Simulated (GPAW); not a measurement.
Consider AgI (F-43m).

```xyz
2
Lattice="0.0000 3.2365 3.2365 3.2365 0.0000 3.2365 3.2365 3.2365 0.0000" Properties=species:S:1:pos:R:3 pbc="T T T"
I     4.8548    4.8548    4.8548
Ag    0.0000    0.0000    0.0000
```

Absorber: atom 1, with 4 Ag at 2.80 Å (tetrahedral, site symmetry -43m). Method: GPAW, revPBE, full core hole (charged cell), 8-atom cell with 6.5 Å between holes, 3×3×3 k points, dipole transitions, Gaussian full width 10.6 eV.

The database entry behind the starting cell differs from later determinations by our own check (about 0.3 % short), so it need not match the best structure at ambient conditions.

Question: What does the I K edge look like?

Main maxima up to 27 eV above the zero (height): no clear maximum. A K edge sees empty p states on the absorber. 

The I K spectrum (energy from the lowest empty level; intensity scaled to a mean of 1 over the first 20 eV):

```
E (eV)  intensity
  -2.0       0.32
  -1.5       0.36
  -1.0       0.41
  -0.5       0.46
   0.0       0.51
   0.5       0.57
   1.0       0.62
   1.5       0.67
   2.0       0.72
   2.5       0.77
   3.0       0.82
   3.5       0.86
   4.0       0.90
   4.5       0.93
   5.0       0.96
   5.5       0.99
   6.0       1.01
   6.5       1.02
   7.0       1.04
   7.5       1.05
   8.0       1.05
   8.5       1.06
   9.0       1.06
   9.5       1.07
  10.0       1.07
  10.5       1.07
  11.0       1.07
  11.5       1.07
  12.0       1.08
  12.5       1.08
  13.0       1.08
  13.5       1.08
  14.0       1.09
  14.5       1.09
  15.0       1.10
  15.5       1.10
  16.0       1.11
  16.5       1.11
  17.0       1.11
  17.5       1.12
  18.0       1.12
  18.5       1.13
  19.0       1.13
  19.5       1.13
  20.0       1.14
  20.5       1.14
  21.0       1.15
  21.5       1.15
  22.0       1.15
  22.5       1.16
  23.0       1.16
  23.5       1.16
  24.0       1.17
  24.5       1.17
  25.0       1.18
  25.5       1.18
  26.0       1.18
  26.5       1.19
  27.0       1.19
  27.5       1.19
  28.0       1.20
  28.5       1.20
  29.0       1.20
  29.5       1.20
  30.0       1.20
  30.5       1.20
  31.0       1.20
  31.5       1.20
  32.0       1.19
```

The script folds with a Gaussian, whereas the core hole's own line is a Lorentzian, so the onset is too steep and the first peak too high. The structure is a published determination, not relaxed.

Wall times of the underlying runs (GPAW, revPBE, AgI, cutoff 430 eV), all on 2 MPI ranks of Arm Neoverse V2, shared host:

| run | atoms | k-mesh | spectrum's k-mesh | empty bands | core hole | wall time |
| --- | --- | --- | --- | --- | --- | --- |
| SCF | 2 | 7×7×7 | – | – | – | 7.1 s |
| core-level spectrum | 8 | 3×3×3 | 3×3×3 | 164 | FCH | 99 s |

[Banner, clock and machine lines of the logs are left out without a mark of their own.]

[Logs are printed without paths, hosts, clocks, repeated set-up lines and the standing remarks that a program may print on its own settings, such as how far it seeks lower states.]

[Hosts, paths, dates, database ids (printed as entryN), source tags and the programs' standing remarks are cut or masked in the printed files.]

[Lists of maxima count a maximum above −3 eV only where it reaches 4 % of the highest in the window and stands out from its surroundings by 2 % of it (1.5 % where it reaches 55 %); shoulders and weaker maxima are passed over, and of the rest the first, up to two pre-edge ones and the few strongest are named.]
